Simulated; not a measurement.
# AlN (F-43m): In_Al, q = 0, part 2 of 2

One charge state (0) of a substitutional impurity in AlN (F-43m), run in a cell of 54 host atoms with 1 Al taken out and 1 In put in.

Plane-wave PAW DFT, r2SCAN; relaxation and single points of a defect supercell.

So far: Set-up; Relaxation, r2SCAN.

### Step 3. Single point on the relaxed structure

Level of this step: plane-wave PAW DFT, r2SCAN; single point of a neutral defect supercell on the structure relaxed with r2SCAN; PAW set soft_1.

The relaxed structure is kept and the sampling changed to a 2×2×2 shifted mesh. This run also reports how far each state near the gap is spread.

The sampling is now a 2×2×2 shifted mesh.

Input file q0.point/input.yaml:

```yaml
crystal:
  checkpoint: "../q0.relax.run"
  host: checkpoint
basis:
  ecutwfc: 500
  xc_grid: 2
hamiltonian:
  xc: r2scan
  pseudopotentials: { kind: paw, paw: { folder: soft_1 } }
kpoints:
  mp_grid: { grid: [2, 2, 2], shift: [0.5, 0.5, 0.5] }
scf:
  occupations: { method: fermi_dirac, width: 0.01 }
  max_iter: 60
output:
  forces: true
  eigenvalues: true
  charged_corrections:
    epsilon: 4.64
    static_epsilon: 8.51
    defect_position: [0.333333, 0.666667, 0.666667]
  eigenstates: { localisation: true }
  populations: true
  band_densities: [{ bands: [v1, v1] }, { bands: [c1, c1] }]
  write_density: true
  write_potential: true
  volumetric_format: npy
checkpoint:
  read: "../q0.relax.run"
  write: "../q0.point.run"
  compress: false
  write_wavefunctions: false
  write_every: 100000
```

On the command line:

```sh
$ dft run input.yaml --threads 4 --pin off --max-ram 7536MiB --backend cpu --events-out ev --progress --plain --runs-dir out
```

Numbers of over 12 decimals in the logs are rounded to 6 here.

The program printed:

```text
[...]
crystal.checkpoint: the structure is that of <dir>, a `relax` run, at its step 5: its result, under r2scan at a charge of 0 e; 54 atoms read, 0 with a starting moment; crystal.structure_sha256 for this input is
[...]
Crystal: 54 atoms, lattice volume = 563.102 Å³
Basis set: ecut = 500 eV, 14331 PW (Γ), exchange–correlation on 144×144×144 points (8 copies of the dense FFT grid, shifted against one another)
Bands: 167, of which v1, the nominal top of the filled ones, is band 113 counted from 1 (112 counted from 0)
Symmetry: 1 space group operations
[...]
k-points: 4 of 8 (time reversal used)
[...]
SCF iter   7: F=-30135.509266 eV  HF=-30135.509266 eV  |F-HF|=7.10e-9  |Δ(HF+E_count)|=   3.81e-8  Δρ=1.61e-6  dr2=1.39e-8  dr2_τ=1.97e-9  ethr=4.42e-11  ⟨swp⟩=15.5  Hψ=4346  notcnv=0
SCF 1 converged in 7 iterations: F = -30135.509266 eV  dr2 = 1.39e-8
[...]
SCF converged after 7 iterations
Free energy (F): -30135.509266 eV
[...]
Internal energy: -30135.509266 eV  (E = F + TS)
E sigma→0 (E₀):  -30135.509266 eV
Fermi energy:    9.248563 eV
[...]
--- Forces (eV/Å), atoms counted from 1 ---
  atom   1  Al     0.03558908     0.04543410     0.04111731
  atom   2  N     -0.04080091    -0.04017768    -0.03968411
  [... 2 atoms left out ...]
  atom   5  Al     0.03536810     0.04271294     0.05577634
  [... 7 atoms left out ...]
  atom  13  Al     0.03510524     0.05969250     0.04338218
  [... 4 atoms left out ...]
  atom  18  N      0.03161400     0.00233998     0.00167894
  [... 6 atoms left out ...]
  atom  25  Al     0.06013237     0.03354356     0.03995630
  [... 4 atoms left out ...]
  atom  30  N      0.00232790     0.03021603     0.00339731
  atom  31  Al     0.03999253     0.04203682     0.02394197
  [... 2 atoms left out ...]
  atom  34  N      0.00201480     0.00444771     0.03204449
  atom  35  In    -0.00938859    -0.00849882    -0.00668214
  atom  36  N     -0.09738058    -0.09829261    -0.09841278
  [... 10 atoms left out ...]
  atom  47  Al     0.04335473     0.03665819     0.05617015
  [... 7 atoms left out ...]
  max |Σ_I F_I| component: 2.40e-2 eV/Å
--- Band table (eV) ---
[...]
[... further k-points left out ...]
--- Löwdin populations: 54 sites ---
  site symbol       q [e]
     0     Al      1.8886
     1      N      6.0451
  [... 2 atoms left out ...]
     4     Al      1.8856
  [... 7 atoms left out ...]
    12     Al      1.8856
  [... 4 atoms left out ...]
    17      N      6.0212
  [... 6 atoms left out ...]
    24     Al      1.8856
  [... 4 atoms left out ...]
    29      N      6.0212
    30     Al      1.8856
  [... 2 atoms left out ...]
    33      N      6.0213
    34     In     12.0367
    35      N      6.0205
  [... 10 atoms left out ...]
    46     Al      1.8856
  [... 7 atoms left out ...]
  spilling = 0.007621 (of n_electrons = 226.000000)
--- Band densities, each state counted as filled ---
  window                                       electrons  max residual (eV)  cut levels
  bands: [v1, v1]                               2.000000             1.6e-9           1
  bands: [c1, c1]                               2.000000             2.7e-4           0
```

It took 46 s on 4 threads of Arm Neoverse V1, shared host; peak memory 2.6 GiB.

Under r2SCAN at a 2×2×2 shifted mesh the largest force component on this structure is 0.10 eV/Å.

States next to the filling edge at the first k-point, on the run's own zero (eigenstates.tsv). The participation number counts the atoms that a state is spread over, of 54; bands count from 0.

| spin | band | energy (eV) | occupation | participation | largest share on | share |
| --- | --- | --- | --- | --- | --- | --- |
| both | 107 | 6.663 | 2.00 | 28.1 | N16 | 0.06 |
| both | 108 | 6.755 | 2.00 | 8.8 | N36 | 0.28 |
| both | 109 | 6.810 | 2.00 | 26.1 | N10 | 0.06 |
| both | 110 | 6.810 | 2.00 | 26.1 | N10 | 0.06 |
| both | 111 | 7.127 | 2.00 | 10.7 | N34 | 0.22 |
| both | 112 | 7.128 | 2.00 | 10.7 | N18 | 0.19 |
| both | 113 | 11.918 | 0.00 | 37.3 | In35 | 0.08 |
| both | 114 | 12.162 | 0.00 | 50.0 | Al11 | 0.03 |
| both | 115 | 12.163 | 0.00 | 50.0 | Al15 | 0.03 |
| both | 116 | 12.177 | 0.00 | 50.9 | N10 | 0.03 |
| both | 117 | 12.871 | 0.00 | 47.4 | In35 | 0.05 |

Under r2SCAN at the first k-point of a 2×2×2 shifted mesh, the highest filled state is spread over 11 of 54 atoms, and the lowest empty one, 4.79 eV above it, is spread over 37 of 54 atoms.

Löwdin populations of the atoms near the centre, and their excess over far atoms of the same element, which can also hold differences between inequivalent host sites (the log counts sites from 0):

| atom | distance from the centre (Å) | electrons | excess |
| --- | --- | --- | --- |
| In35 | 0.01 | 12.037 | - |
| N18 | 2.07 | 6.021 | -0.030 |
| N30 | 2.07 | 6.021 | -0.030 |
| N34 | 2.09 | 6.021 | -0.030 |
| N36 | 2.10 | 6.020 | -0.031 |
| Al13 | 3.11 | 1.886 | -0.001 |
| Al25 | 3.11 | 1.886 | -0.001 |
| Al31 | 3.12 | 1.886 | -0.001 |

Smooth density of the highest filled band in the ac plane at fractional y = 0.667, through the centre, with atoms of Al and In within 0.45 Å of it.

Values in units of 1e-2 Å⁻³, 13 rows by 16 columns, each cell a mean:
```
0.2 0.1 0.1 0.0 0.0 0.1 0.2 0.1 0.1 0.0 0.0 0.1 0.1 0.2 0.2 0.2
1.3 0.9 0.5 0.2 0.1 0.2 0.9 0.7 0.2 0.0 0.2 0.4 0.3 0.1 0.1 0.5
1.0 2.7 3.2 1.1 0.7 0.2 0.6 1.6 1.0 0.2 0.2 0.5 1.0 0.9 0.2 0.3
0.1 1.2 3.6 1.6 1.9 1.9 0.1 0.4 0.9 0.4 0.1 0.1 0.3 1.1 0.6 0.1
0.0 0.2 0.7 0.6 0.8 3.3 2.2 0.5 0.1 0.1 0.0 0.0 0.0 0.1 0.2 0.1
0.2 0.1 0.0 0.1 0.1 0.7 1.1 0.9 0.3 0.0 0.1 0.1 0.1 0.0 0.0 0.0
0.2 0.3 0.1 0.0 0.2 1.2 3.6 3.1 0.7 0.1 0.1 0.2 0.3 0.1 0.0 0.0
0.0 0.1 0.3 0.2 0.1 0.3 1.3 2.7 1.4 0.3 0.0 0.1 0.3 0.3 0.1 0.0
0.0 0.0 0.1 0.2 0.1 0.0 0.1 0.6 1.3 0.6 0.1 0.0 0.1 0.1 0.1 0.0
0.1 0.0 0.0 0.0 0.0 0.2 0.3 0.1 0.2 0.2 0.2 0.5 0.2 0.0 0.0 0.0
0.2 0.3 0.1 0.0 0.0 0.4 1.1 0.8 0.1 0.1 0.5 1.7 1.1 0.2 0.0 0.0
0.1 0.3 0.3 0.1 0.0 0.0 0.4 1.1 0.5 0.1 0.2 0.6 1.1 1.3 0.5 0.0
0.0 0.0 0.1 0.2 0.0 0.0 0.1 0.4 0.5 0.2 0.0 0.0 0.4 1.5 1.0 0.1
```
Columns run along a (9.3 Å), rows up along c (9.3 Å). Atoms in or near the plane, at fractional coordinates: Al at (0.00, 0.00), Al at (0.00, 0.33), Al at (0.00, 0.67), Al at (0.33, 0.00), Al at (0.33, 0.33), In at (0.33, 0.67), Al at (0.67, 0.00), Al at (0.67, 0.33), Al at (0.67, 0.67).

Smooth density of the lowest empty band in the ac plane at fractional y = 0.667, through the centre, with atoms of Al and In within 0.45 Å of it.

Values in units of 1e-2 Å⁻³, 13 rows by 16 columns, each cell a mean:
```
0.1 0.5 0.9 1.0 0.8 0.3 0.2 0.4 0.6 0.6 0.3 0.1 0.4 0.5 0.5 0.3
0.2 0.3 0.7 1.1 1.0 0.5 0.2 0.3 0.5 0.6 0.5 0.2 0.2 0.5 0.6 0.5
0.2 0.4 0.3 0.5 0.8 0.4 0.4 0.4 0.2 0.4 0.4 0.2 0.1 0.2 0.4 0.4
0.1 0.2 0.3 0.2 0.5 0.7 0.3 0.4 0.2 0.2 0.1 0.1 0.2 0.2 0.2 0.1
0.1 0.5 0.7 0.7 0.7 1.0 0.7 0.6 0.7 0.7 0.2 0.1 0.4 0.6 0.6 0.2
0.2 0.3 0.9 1.2 1.1 0.5 0.3 0.6 1.1 1.1 0.7 0.2 0.4 0.7 0.8 0.6
0.3 0.1 0.3 0.8 1.0 0.5 0.3 0.3 0.6 1.0 0.7 0.2 0.2 0.4 0.6 0.5
0.1 0.2 0.2 0.2 0.5 0.4 0.2 0.4 0.2 0.4 0.4 0.2 0.2 0.2 0.2 0.3
0.0 0.2 0.3 0.3 0.2 0.0 0.1 0.3 0.3 0.2 0.1 0.1 0.3 0.4 0.3 0.1
0.1 0.2 0.6 0.7 0.7 0.3 0.1 0.4 0.6 0.6 0.3 0.1 0.4 0.7 0.7 0.5
0.3 0.1 0.4 0.7 0.7 0.5 0.2 0.2 0.5 0.6 0.4 0.2 0.2 0.5 0.7 0.6
0.2 0.2 0.2 0.3 0.5 0.4 0.2 0.1 0.2 0.4 0.3 0.2 0.1 0.2 0.4 0.4
0.1 0.2 0.3 0.3 0.2 0.1 0.1 0.2 0.2 0.2 0.1 0.1 0.2 0.2 0.2 0.1
```
Columns run along a (9.3 Å), rows up along c (9.3 Å). Atoms in or near the plane, at fractional coordinates: Al at (0.00, 0.00), Al at (0.00, 0.33), Al at (0.00, 0.67), Al at (0.33, 0.00), Al at (0.33, 0.33), In at (0.33, 0.67), Al at (0.67, 0.00), Al at (0.67, 0.33), Al at (0.67, 0.67).

Valence density in the ac plane at fractional y = 0.667, through the centre, with atoms of Al and In within 0.45 Å of it. It is the smooth field of the valence electrons, not physical close to the nuclei.

Ten steps, logarithmic in the rise over the least value, from '0' (0.05 × 1e0 e/Å³) to '9' (8.96 × 1e0 e/Å³), each cell a mean:
```
00111111000111110001111110
22111001122211011111110011
33321001233321001233210012
34432111234443101244431112
35543223234554211245543212
34554356644454321235554311
13443368985444320124444310
01232358998432220002333210
00111237998631111001122210
12111014677531011111110011
33321001345421001233310001
34442101233332101244432111
34554211234443211245543211
24555321134554321235554311
13444421023454320124444310
01233321002344320002333210
00122211000222221001122110
11111011111111111111110011
33321001233321001233310001
34442101234432101244432111
34554211235553211245543211
24555321134554321235554311
13444421023454320124444310
01233321001333320002333210
```
Columns run along a (9.3 Å), rows up along c (9.3 Å). Atoms in or near the plane, at fractional coordinates: Al at (0.00, 0.00), Al at (0.00, 0.33), Al at (0.00, 0.67), Al at (0.33, 0.00), Al at (0.33, 0.33), In at (0.33, 0.67), Al at (0.67, 0.00), Al at (0.67, 0.33), Al at (0.67, 0.67).

From the caveats of place-levels on the r2SCAN run of this state at a 2×2×2 shifted mesh, each cut to its opening words:

- charge 0: its alignment with the host at atomic sites is doubtful: the mean over the far sites moves by +0.1482 eV from their farther parts to their nearer, more than [...]

### Step 4. Summary of results

| Item | Value |
| --- | --- |
| charge | 0 |
| total moment | none, the run has no spin polarisation |
| energy gained in the first finished relaxation of this state as set up | 4.06 eV, from the randomly displaced start |
| largest displacement from the ideal sites | 0.20 Å |
| neighbours of In35 | N 2.08, N 2.08, N 2.08, N 2.09, Al 3.12, Al 3.12, Al 3.12, Al 3.12, Al 3.12, Al 3.12, Al 3.12, Al 3.12, Al 3.12, Al 3.13 Å |
| move of In35 off its site | 0.01 Å |
| highest filled state at the first k-point | spread over 11 of 54 atoms |
| lowest empty state at the first k-point | 4.79 eV above it, spread over 37 of 54 atoms |

**Reading.** At charge 0 the cell relaxes by 4.06 eV from its start (a figure that depends in part on that start) in its first finished relaxation; after the last one (r2SCAN) atoms stand up to 0.20 Å from the ideal sites; at the first k-point the highest filled state is spread over 11 of 54 atoms and the lowest empty one lies 4.79 eV above it. place-levels (r2SCAN) holds charge 0 at 0 μB, and puts (+1/0) at -0.05 eV (with band filling) and (0/−1) at 4.67 eV (with band filling) above the valence top, with a gap of 3.92 eV. The energy fell by 4.065 eV from the randomly displaced start; against the sites as typed, N36 ends farthest off, by 0.20 Å, once the mean shift is taken out. Limits: r2SCAN makes the gap too small and tends to spread out bound carriers; spin–orbit coupling, which can matter with heavy atoms, is left out.

[Logs are printed without paths, hosts, clocks, repeated set-up lines and the standing remarks that a program may print on its own settings, such as how far it seeks lower states.]

[Hosts, paths, dates, database ids (printed as entryN), source tags and the programs' standing remarks are cut or masked in the printed files.]

[A defect's name tells the site on which it was built; relaxed atoms can leave that site.]

[For some hosts the program warned that the k-mesh of the response run may be too coarse for force constants and the static dielectric constant; such warnings are not shown here.]
